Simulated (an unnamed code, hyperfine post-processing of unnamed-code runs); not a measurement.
# Li2VPO4F: isotropic lines and sites in a paramagnetic 31P spectrum

Calculated values: DFT, PBEsol+U, plane-wave PAW, default files (PAW set soft_2), collinear spin, scalar-relativistic (unnamed code), contact and point-dipole shifts scaled to 320 K with Θ = 0 K (a pure Curie law); spin-only moments, above the ordering temperature.

```cif
data_structure
_symmetry_space_group_name_H-M 'P 1'
_symmetry_Int_Tables_number 1
_cell_length_a 5.4233
_cell_length_b 5.4384
_cell_length_c 7.4482
_cell_angle_alpha 106.939
_cell_angle_beta 106.759
_cell_angle_gamma 95.274
_cell_volume 197.47
loop_
_atom_site_label
_atom_site_type_symbol
_atom_site_fract_x
_atom_site_fract_y
_atom_site_fract_z
_atom_site_occupancy
V1 V 0.99850 0.99790 0.48624 1
V2 V 0.00206 0.99835 0.98439 1
P3 P 0.35930 0.64544 0.23048 1
P4 P 0.63417 0.34904 0.73493 1
F5 F 0.11984 0.86096 0.73061 1
F6 F 0.87598 0.14194 0.23983 1
O7 O 0.28925 0.35407 0.09785 1
O8 O 0.34202 0.30290 0.60811 1
O9 O 0.71983 0.63409 0.88708 1
O10 O 0.68147 0.16648 0.86332 1
O11 O 0.33137 0.84735 0.11714 1
O12 O 0.65463 0.68746 0.35228 1
O13 O 0.79593 0.29982 0.59040 1
O14 O 0.16884 0.68648 0.35355 1
Li15 Li 0.54284 0.21269 0.30611 1
Li16 Li 0.08277 0.51882 0.54576 1
Li17 Li 0.80292 0.49164 0.13395 1
Li18 Li 0.46666 0.87671 0.89655 1
```

31P MAS at 9.4 T (162.2 MHz), 40 kHz, 320 K; contact and dipolar shift alone, no orbital or quadrupolar part; lines under 1.5 % of the strongest are left out. Lines of the NMR spectrum (strongest = 100):

```tsv
position (ppm)	intensity
7353.4	4.1
7600.1	12
7754.3	4.3
7846.7	100
8000.9	13
8093.4	19
8247.6	98
8494.3	19
```

**Question.** Which lines are isotropic ones rather than spinning sidebands, and which P atoms give them?

Sidebands are spaced by 247 ppm (the spinning rate over the resonance of 162.2 MHz). An isotropic line need not be the tallest: it is the area-weighted centre of its own family of sidebands, and the one that stays put when the rate is changed. Isotropic shifts: 7847 ppm for atom 3 (4 V through links of 132 to 139° (3) and 145° (1)), reduced anisotropy -355 ppm; 8248 ppm for atom 4 (4 V through links of 135 to 143° (4)), reduced anisotropy -363 ppm. The families' total areas stand as 1:1; where areas are equal the match rests on the calculation.

Cost of the run (unnamed code, SCF and fields at the nuclei, PBEsol+U, spin-polarised, Li2VPO4F, 18 atoms, k-mesh 4×4×3, cutoff 420 eV): 38 s of wall time on 4 threads of Arm Neoverse V2, shared host.

[Logs are printed without paths, hosts, clocks, repeated set-up lines and the standing remarks that a program may print on its own settings, such as how far it seeks lower states.]

[Hosts, paths, dates, database ids (printed as entryN), source tags and the programs' standing remarks are cut or masked in the printed files.]
